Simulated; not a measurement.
# Sensitivity of the G0W0 gap of NaCl (Halite)

A base run on NaCl (Halite), then changed inputs.

Calculated with an electronic-structure code; G0W0 on PBE, plane waves, PAW.

Report form: the programs' logs are mostly left out.

**1. Starting point**

The structure is cubic, space group Fm-3m (No. 225). Conventional cell: a = 5.640 Å, b = 5.640 Å, c = 5.640 Å, α = 90.00°, β = 90.00°, γ = 90.00°. Nearest to Na lie 6 Cl at 2.82 Å. Nearest to Cl lie 6 Na at 2.82 Å. Farther neighbours and most contacts between anions are not listed.

The cell and positions come from the Crystallography Open Database and are kept as given unless a step says otherwise. The default PAW set here is soft_2. Its files were made with PBE.

**2. The base run: 4×4×4 mesh, 133 empty bands, screening to 120 eV**

G0W0 replaces the xc potential by the self-energy, built once from these orbitals. Only a window of levels is corrected, while the sums run over the empty bands that the input names.

The input, input.yaml:

```yaml
crystal:
  lattice:
    - [0.0, 2.82005, 2.82005]
    - [2.82005, 0.0, 2.82005]
    - [2.82005, 2.82005, 0.0]
  atoms:
    - { symbol: Na, position: [0.0, 0.0, 0.0] }
    - { symbol: Cl, position: [0.5, 0.5, 0.5] }
kpoints:
  mp_grid: { grid: [4, 4, 4] }
hamiltonian:
  xc: pbe
scf:
  occupations: { method: fixed }
gw:
  n_empty_bands: 133
  ecut_chi: 120
  qp_bands: [v2, c2]
  qp_kpoints: band_edges
  screening: { model: contour_deformation }
```

Started as:

```bash
$ dft run input.yaml --threads 3 --pin off --max-ram 92160MiB --backend cuda --events-out ev --progress --plain --runs-dir out --devices 1 --max-vram 13GiB
```

The job ended after 13 s (1 × NVIDIA H100 80GB HBM3 (shared by 6 runs) with 3 threads of AMD EPYC 7R13 (Zen 3), shared host; peak memory 1 GiB; 5 s of CPU time).

This step gave:

```
bands summed                                 : 141
RPA ε∞ on this mesh (eigenvalues)            : 2.365, 2.365, 2.365
plane waves in the screening matrix          : 137
q-points in the mesh                         : 64
G0W0 gap on the mesh                         : 7.824 eV
k of the valence top                         : 0, 0, 0
k of the conduction bottom                   : 0, 0, 0
starting gap on the mesh                     : 5.106 eV
Z at the valence top                         : 0.7987
Z at the conduction bottom                   : 0.8579
least direct G0W0 gap on the computed points : 7.824 eV
```

The gap on the mesh goes from 5.11 eV to 7.82 eV, a correction of +2.72 eV. Between the two edge states, bare exchange in place of the xc potential would open the gap by 8.39 eV, and correlation takes back 5.67 eV.

**3. Variant: norm-conserving files, smooth pair densities**

This step: G0W0 on PBE, plane waves, norm-conserving pseudopotentials.

input.yaml, the sections that differ from step 2:

```yaml
hamiltonian:
  xc: pbe
  pseudopotentials: { kind: nc }
gw:
  n_empty_bands: 72
  ecut_chi: 80
  qp_bands: [v2, c2]
  qp_kpoints: band_edges
  screening: { model: contour_deformation }
  pair_densities: pseudo
# crystal, kpoints, scf: as in step 2
```

Run time: 13 s. Hardware: 1 × NVIDIA H100 80GB HBM3 (shared by 6 runs) with 3 threads; peak memory 0.99 GiB.

The G0W0 gap on the mesh is 7.836 eV.

Against the base:

```csv
setting,base,variant
files,default PAW,norm-conserving
empty bands,133,72
screening cutoff (eV),120,80
pair densities,-,pseudo
```

```csv
quantity,variant,base
starting gap on the mesh,5.108,5.106
G0W0 gap on the mesh,7.836,7.824
least direct G0W0 gap on the computed points,7.836,7.824
Z at the valence top,0.801,0.799
Z at the conduction bottom,0.859,0.858
```

**4. Variant: accuracy level**

This step: G0W0 on PBE, plane waves, PAW.

input.yaml, the sections that differ from step 3:

```yaml
hamiltonian:
  xc: pbe
gw:
  n_empty_bands: 101
  ecut_chi: 100
  qp_bands: [v2, c2]
  qp_kpoints: band_edges
  screening: { model: contour_deformation }
accuracy: low
# crystal, kpoints, scf: as in step 3
```

It took 9.5 s on 1 × NVIDIA H100 80GB HBM3 (shared by 6 runs) with 3 threads; peak memory 1 GiB; 8.3 s of CPU time.

The G0W0 gap on the mesh is 7.766 eV.

Against the base:

```csv
setting,base,variant
empty bands,133,101
screening cutoff (eV),120,100
accuracy,-,low
```

```csv
quantity,variant,base
starting gap on the mesh,5.106,5.106
G0W0 gap on the mesh,7.766,7.824
least direct G0W0 gap on the computed points,7.766,7.824
Z at the valence top,0.800,0.799
Z at the conduction bottom,0.858,0.858
```

**5. Summary of results**

| Property | Result |
| --- | --- |
| base | 7.82 eV, 13 s |
| norm-conserving files, smooth pair densities | 7.84 eV, 13 s |
| accuracy level | 7.77 eV, 9.5 s |

Norm-conserving files, smooth pair densities: the gap moves by +0.01 eV (the plane-wave cutoff goes from 420 to 1197.3 eV). The variant differs from the base in files, empty bands, screening cutoff and pair densities together, so the change can't be laid to one of them. Accuracy level: the gap moves by −0.06 eV. The variant differs from the base in empty bands, screening cutoff and accuracy together, so the change can't be laid to one of them. All runs here use a coarse mesh and modest cutoffs; they test settings and are not final values. The 4×4×4 mesh is coarse for this cell (its supercell is 16 Å along the shortest edge). The RPA ε∞ on it, from the PBE start, is 2.37; such meshes misread the long-range screening, most where the gap is narrow.

[Paths, hosts, dates, memory and timing lines, banners, echoed tables and standing remarks are left out of the program output.]

[Logs are printed without paths, hosts, clocks, repeated set-up lines and the standing remarks that a program may print on its own settings, such as how far it seeks lower states.]

[Runs of the session that timed out or met a known fault of the program may be left out.]

[Cells called generated may have been cut or substituted from an entry of the Crystallography Open Database or the Materials Project.]

[Hosts, paths, dates, database ids (printed as entryN), source tags and the programs' standing remarks are cut or masked in the printed files.]
